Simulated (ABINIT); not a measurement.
## Cs (Im-3m): phonons and their coupling to the electrons

Aim: phonons of metallic Cs (Im-3m) and how strongly they couple to the electrons.

Calculated with ABINIT 10.8.3; DFT LDA, scalar-relativistic, plane waves, PseudoDojo norm-conserving pseudopotentials.

### Step 1. The structure

Symmetry: Im-3m, No. 229, cubic system. Conventional cell: a = 6.067 Å, b = 6.067 Å, c = 6.067 Å, α = 90.00°, β = 90.00°, γ = 90.00°.

### Step 2. A probe with smearing

A first run with smearing and empty bands tells whether the crystal has a gap, which decides between fixed occupations and smearing later on.

probe.abi reads:

```
# ground state
tolvrs 1.0d-08
prtden 1
prtwf 1

# basis, mesh and filling
ecut 18.0
ngkpt 4 4 4
nshiftk 1
shiftk 0.0 0.0 0.0
istwfk *1
occopt 7
tsmear 0.005
nband 10
nstep 100
diemac 9.0
prtebands 0
prtgsr 0

# cell and atoms
acell 9.928953886 9.928953886 9.928953886
rprim 
    -0.5773502692 0.5773502692 0.5773502692
    0.5773502692 -0.5773502692 0.5773502692
    0.5773502692 0.5773502692 -0.5773502692
ntypat 1
znucl 55
natom 1
typat 1
xred 
    0.0 0.0 0.0
pp_dirpath "./pseudo"
pseudos "Cs.upf"
```

The run is started by

```console
$ OMP_NUM_THREADS=1 mpirun -n 4 abinit probe.abi > probe.log
```

Numbers of over 12 decimals in the logs are rounded to 6 here.

probe.abo, the main output file:

```text
[banners, grids, parts of the stress and lines that vanish by symmetry left out]
- input  file    -> probe.abi
- output file    -> probe.abo
- root for input  files -> probei
[...]
Symmetries : space group Im -3 m (#229); Bravais cI (body-center cubic)
[...]
mpw =        2760          nfft =       64000          nkpt =           8
[...]
== DATASET  1 ==================================================================
[...]
cutoff_energies: {ecut:  18.0, pawecutdg:  -1.0, }
[...]
ETOT  1  -23.431257093116    -2.343E+01 8.701E-03 3.482E-01
 ETOT  2  -23.436230184544    -4.973E-03 3.018E-04 1.162E-02
 ETOT  3  -23.436231643514    -1.459E-06 6.366E-05 1.023E-03
 ETOT  4  -23.436231732704    -8.919E-08 8.273E-06 6.282E-05
 ETOT  5  -23.436231735671    -2.967E-09 4.211E-06 5.468E-06
 ETOT  6  -23.436231736530    -8.595E-10 9.249E-06 6.172E-08
 ETOT  7  -23.436231736538    -7.642E-12 3.432E-06 1.072E-09
 At SCF step    7       vres2   =  1.07E-09 < tolvrs=  1.00E-08 =>converged.
[...]
sigma(1 1)=  9.93280541E-06  sigma(3 2)=  0.00000000E+00
  sigma(2 2)=  9.93280541E-06  sigma(3 1)=  0.00000000E+00
  sigma(3 3)=  9.93280541E-06  sigma(2 1)=  0.00000000E+00
[...]
convergence: {deltae: -7.642E-12, res2:  1.072E-09, residm:  3.432E-06, diffor: null, }
etotal    :  -2.34362317E+01
[...]
sigma(1 1)=  9.93280541E-06  sigma(3 2)=  0.00000000E+00
  sigma(2 2)=  9.93280541E-06  sigma(3 1)=  0.00000000E+00
  sigma(3 3)=  9.93280541E-06  sigma(2 1)=  0.00000000E+00
[...]
- sigma(1 1)=  2.92233225E-01  sigma(3 2)=  0.00000000E+00
- sigma(2 2)=  2.92233225E-01  sigma(3 1)=  0.00000000E+00
- sigma(3 3)=  2.92233225E-01  sigma(2 1)=  0.00000000E+00
[...]
fcart     -0.0000000000E+00 -0.0000000000E+00 -0.0000000000E+00
           strten      9.9328054149E-06  9.9328054149E-06  9.9328054149E-06
================================================================================

[key lines of the parts left out:]
pressure_GPa:  -2.9223E-01
```

Elapsed: 3.8 s, on 4 MPI ranks of Arm Neoverse V1, shared host; 15 s of CPU time.

Numbers from this step:

```
volume per atom   : 111.7 Å³
pressure          : -0.2922 GPa
gap on the k-mesh : 0 eV
```

No gap opens on this mesh, so smearing is kept; the printed pressure holds the stress of the finite basis too.

### Step 3. Relaxing the cell and atoms

The harmonic expansion needs vanishing forces, and a free crystal bears no stress, so cell and atoms are brought to rest. Stress is more sensitive to the basis than forces are: the last 3 Ha under the cutoff are smoothed with ecutsm, and the cutoff is raised above that of the later runs.

relax.abi reads:

```
# relaxation
ionmov 2
optcell 2
dilatmx 1.08
ntime 40
tolmxf 1.0d-05
tolvrs 1.0d-14
prtwf 0
prtden 0
chksymtnons 0

# basis, mesh and filling
ecut 24.0
ecutsm 3.0
ngkpt 6 6 6
nshiftk 1
shiftk 0.0 0.0 0.0
istwfk *1
occopt 7
tsmear 0.01
nband 10
nstep 100
diemac 1000000.0
prtebands 0
prtgsr 0

# cell and atoms
acell 9.928953886 9.928953886 9.928953886
rprim 
    -0.5773502692 0.5773502692 0.5773502692
    0.5773502692 -0.5773502692 0.5773502692
    0.5773502692 0.5773502692 -0.5773502692
ntypat 1
znucl 55
natom 1
typat 1
xred 
    0.0 0.0 0.0
pp_dirpath "./pseudo"
pseudos "Cs.upf"
```

The run is started by

```console
$ OMP_NUM_THREADS=1 mpirun -n 4 abinit relax.abi > relax.log
```

relax.abo, the main output file:

```text
[banners, grids, parts of the stress and lines that vanish by symmetry left out]
- input  file    -> relax.abi
- output file    -> relax.abo
- root for input  files -> relaxi
[...]
Symmetries : space group Im -3 m (#229); Bravais cI (body-center cubic)
[...]
mpw =        5425          nfft =      110592          nkpt =          16
[...]
== DATASET  1 ==================================================================
[...]
cutoff_energies: {ecut:  24.0, pawecutdg:  -1.0, }
[...]
ETOT  1  -23.433814328721    -2.343E+01 2.559E-02 6.516E-01
 ETOT  2  -23.438252595086    -4.438E-03 8.517E-04 1.675E-02
 ETOT  3  -23.438254309135    -1.714E-06 2.049E-04 1.317E-03
 ETOT  4  -23.438254424653    -1.155E-07 9.858E-05 7.596E-05
 ETOT  5  -23.438254428676    -4.023E-09 1.824E-05 8.849E-06
[...]
At SCF step   11       vres2   =  3.86E-15 < tolvrs=  1.00E-14 =>converged.
[...]
sigma(1 1)=  9.84714292E-06  sigma(3 2)=  0.00000000E+00
  sigma(2 2)=  9.84714292E-06  sigma(3 1)=  0.00000000E+00
  sigma(3 3)=  9.84714292E-06  sigma(2 1)=  0.00000000E+00
[...]
convergence: {deltae: -6.324E-13, res2:  3.856E-15, residm:  4.583E-06, diffor: null, }
etotal    :  -2.34382544E+01
[...]
ETOT  1  -23.438260107674    -2.344E+01 1.572E-02 1.437E-02
[...]
At SCF step   10       vres2   =  2.06E-16 < tolvrs=  1.00E-14 =>converged.
[...]
sigma(1 1)=  9.80453565E-06  sigma(3 2)=  0.00000000E+00
  sigma(2 2)=  9.80453565E-06  sigma(3 1)=  0.00000000E+00
  sigma(3 3)=  9.80453565E-06  sigma(2 1)=  0.00000000E+00
[...]
convergence: {deltae: -2.558E-13, res2:  2.060E-16, residm:  2.878E-02, diffor: null, }
etotal    :  -2.34382610E+01
[...]
ETOT  1  -23.412472232790    -2.341E+01 9.732E+01 4.599E+02
[...]
At SCF step   13       vres2   =  3.26E-17 < tolvrs=  1.00E-14 =>converged.
[...]
sigma(1 1)= -2.08440015E-06  sigma(3 2)=  0.00000000E+00
  sigma(2 2)= -2.08440015E-06  sigma(3 1)=  0.00000000E+00
  sigma(3 3)= -2.08440015E-06  sigma(2 1)=  0.00000000E+00
[...]
convergence: {deltae:  2.203E-13, res2:  3.255E-17, residm:  3.625E-09, diffor: null, }
etotal    :  -2.34388208E+01
[...]
ETOT  1  -23.438088690119    -2.344E+01 1.105E-05 1.247E+01
[...]
At SCF step   11       vres2   =  1.23E-15 < tolvrs=  1.00E-14 =>converged.
[...]
sigma(1 1)=  2.67946334E-07  sigma(3 2)=  0.00000000E+00
  sigma(2 2)=  2.67946334E-07  sigma(3 1)=  0.00000000E+00
  sigma(3 3)=  2.67946334E-07  sigma(2 1)=  0.00000000E+00
[...]
convergence: {deltae:  1.073E-12, res2:  1.228E-15, residm:  1.315E-11, diffor: null, }
etotal    :  -2.34388362E+01
[...]
ETOT  1  -23.438826657709    -2.344E+01 1.371E-05 1.652E-01
[...]
ETOT  9  -23.438836431266    -2.274E-13 6.669E-12 7.213E-14
 ETOT 10  -23.438836431267    -5.578E-13 4.855E-12 2.594E-16
 At SCF step   10       vres2   =  2.59E-16 < tolvrs=  1.00E-14 =>converged.
[...]
sigma(1 1)=  5.08751548E-09  sigma(3 2)=  0.00000000E+00
  sigma(2 2)=  5.08751548E-09  sigma(3 1)=  0.00000000E+00
  sigma(3 3)=  5.08751548E-09  sigma(2 1)=  0.00000000E+00
[...]
convergence: {deltae: -5.578E-13, res2:  2.594E-16, residm:  4.855E-12, diffor: null, }
etotal    :  -2.34388364E+01
[...]
At Broyd/MD step   5, gradients are converged :
[...]
sigma(1 1)=  5.08751548E-09  sigma(3 2)=  0.00000000E+00
  sigma(2 2)=  5.08751548E-09  sigma(3 1)=  0.00000000E+00
  sigma(3 3)=  5.08751548E-09  sigma(2 1)=  0.00000000E+00
[...]
- sigma(1 1)=  1.49679873E-04  sigma(3 2)=  0.00000000E+00
- sigma(2 2)=  1.49679873E-04  sigma(3 1)=  0.00000000E+00
- sigma(3 3)=  1.49679873E-04  sigma(2 1)=  0.00000000E+00
[...]
fcart     -0.0000000000E+00 -0.0000000000E+00 -0.0000000000E+00
           strten      5.0875154816E-09  5.0875154818E-09  5.0875154818E-09
================================================================================

[key lines of the parts left out:]
pressure_GPa:  -1.4968E-04
Total energy (etotal) [Ha]= -2.34388364312667E+01
```

Wall time 41 s (4 MPI ranks).

Relaxation path:

| step | energy less that of the first step (eV) | largest force (eV/Å) | volume (Å³) |
| --- | --- | --- | --- |
| 1 | 0.0000 | 0.0000 | 111.66 |
| 2 | -0.0002 | 0.0000 | 111.56 |
| 3 | -0.0154 | 0.0000 | 93.72 |
| 4 | -0.0158 | 0.0000 | 96.29 |
| 5 | -0.0158 | 0.0000 | 95.99 |

| conventional cell, symmetrised | before | after | change |
| --- | --- | --- | --- |
| a (Å) | 6.067 | 5.769 | -4.9 % |
| b (Å) | 6.067 | 5.769 | -4.9 % |
| c (Å) | 6.067 | 5.769 | -4.9 % |
| volume (Å³/atom) | 111.66 | 95.99 | -14.0 % |

The relaxed structure:

```
Cs
1.0
    -2.88437    2.88437    2.88437
     2.88437   -2.88437    2.88437
     2.88437    2.88437   -2.88437
Cs
1
Direct
  0.00000 0.00000 0.00000
```

Numbers from this step:

| Property | Result |
| --- | --- |
| volume per atom | 95.99 Å³ |
| pressure | -1.50e-4 GPa |

The volume changes by -14.0 % in this run and stands -14.0 % from the first cell.

### Step 4. Ground state

The response is built on these wavefunctions, so the potential is converged far more tightly than an energy would need. Smearing stays on, as the first look found no gap above 0.3 eV.

gs.abi reads:

```
# ground state
tolvrs 1.0d-16
prtden 1
prtwf 1

# basis, mesh and filling
ecut 18.0
ngkpt 8 8 8
nshiftk 1
shiftk 0.0 0.0 0.0
istwfk *1
occopt 7
tsmear 0.01
nband 10
nstep 100
diemac 1000000.0
prtebands 0
prtgsr 0

# cell and atoms
acell 9.440841306 9.440841306 9.440841306
rprim 
    -0.5773502692 0.5773502692 0.5773502692
    0.5773502692 -0.5773502692 0.5773502692
    0.5773502692 0.5773502692 -0.5773502692
ntypat 1
znucl 55
natom 1
typat 1
xred 
    0.0 0.0 0.0
pp_dirpath "./pseudo"
pseudos "Cs.upf"
```

The run is started by

```console
$ OMP_NUM_THREADS=1 mpirun -n 4 abinit gs.abi > gs.log
```

gs.abo, the main output file:

```text
[banners, grids, parts of the stress and lines that vanish by symmetry left out]
- input  file    -> gs.abi
- output file    -> gs.abo
- root for input  files -> gsi
[...]
Symmetries : space group Im -3 m (#229); Bravais cI (body-center cubic)
[...]
mpw =        2392          nfft =       64000          nkpt =          29
[...]
== DATASET  1 ==================================================================
[...]
cutoff_energies: {ecut:  18.0, pawecutdg:  -1.0, }
[...]
ETOT  1  -23.435138837608    -2.344E+01 2.185E-02 5.221E-01
 ETOT  2  -23.438900000709    -3.761E-03 1.494E-03 7.983E-03
 ETOT  3  -23.438900909283    -9.086E-07 2.395E-04 9.214E-04
 ETOT  4  -23.438901002742    -9.346E-08 1.611E-04 2.409E-05
 ETOT  5  -23.438901005446    -2.704E-09 1.652E-04 3.041E-07
[...]
ETOT 10  -23.438901005526     3.588E-13 1.869E-05 1.659E-15
 ETOT 11  -23.438901005526     4.583E-13 1.581E-05 1.254E-17
 At SCF step   11       vres2   =  1.25E-17 < tolvrs=  1.00E-16 =>converged.
[...]
sigma(1 1)=  7.69024170E-07  sigma(3 2)=  0.00000000E+00
  sigma(2 2)=  7.69024170E-07  sigma(3 1)=  0.00000000E+00
  sigma(3 3)=  7.69024170E-07  sigma(2 1)=  0.00000000E+00
[...]
convergence: {deltae:  4.583E-13, res2:  1.254E-17, residm:  1.581E-05, diffor: null, }
etotal    :  -2.34389010E+01
[...]
sigma(1 1)=  7.69024170E-07  sigma(3 2)=  0.00000000E+00
  sigma(2 2)=  7.69024170E-07  sigma(3 1)=  0.00000000E+00
  sigma(3 3)=  7.69024170E-07  sigma(2 1)=  0.00000000E+00
[...]
- sigma(1 1)=  2.26254722E-02  sigma(3 2)=  0.00000000E+00
- sigma(2 2)=  2.26254722E-02  sigma(3 1)=  0.00000000E+00
- sigma(3 3)=  2.26254722E-02  sigma(2 1)=  0.00000000E+00
[...]
fcart     -0.0000000000E+00 -0.0000000000E+00 -0.0000000000E+00
           strten      7.6902417042E-07  7.6902417042E-07  7.6902417042E-07
================================================================================

[key lines of the parts left out:]
pressure_GPa:  -2.2625E-02
```

Wall time 11 s (4 MPI ranks).

Read from the output:

```yaml
pressure: -0.02263 GPa
```

The cell stands at -0.023 GPa, close enough for phonons.

[end of part 1 of 5]

[Host names and launcher messages were left out of these logs when they were recorded.]

[Logs are printed without paths, hosts, clocks, repeated set-up lines and the standing remarks that a program may print on its own settings, such as how far it seeks lower states.]

[Hosts, paths, dates, database ids (printed as entryN), source tags and the programs' standing remarks are cut or masked in the printed files.]
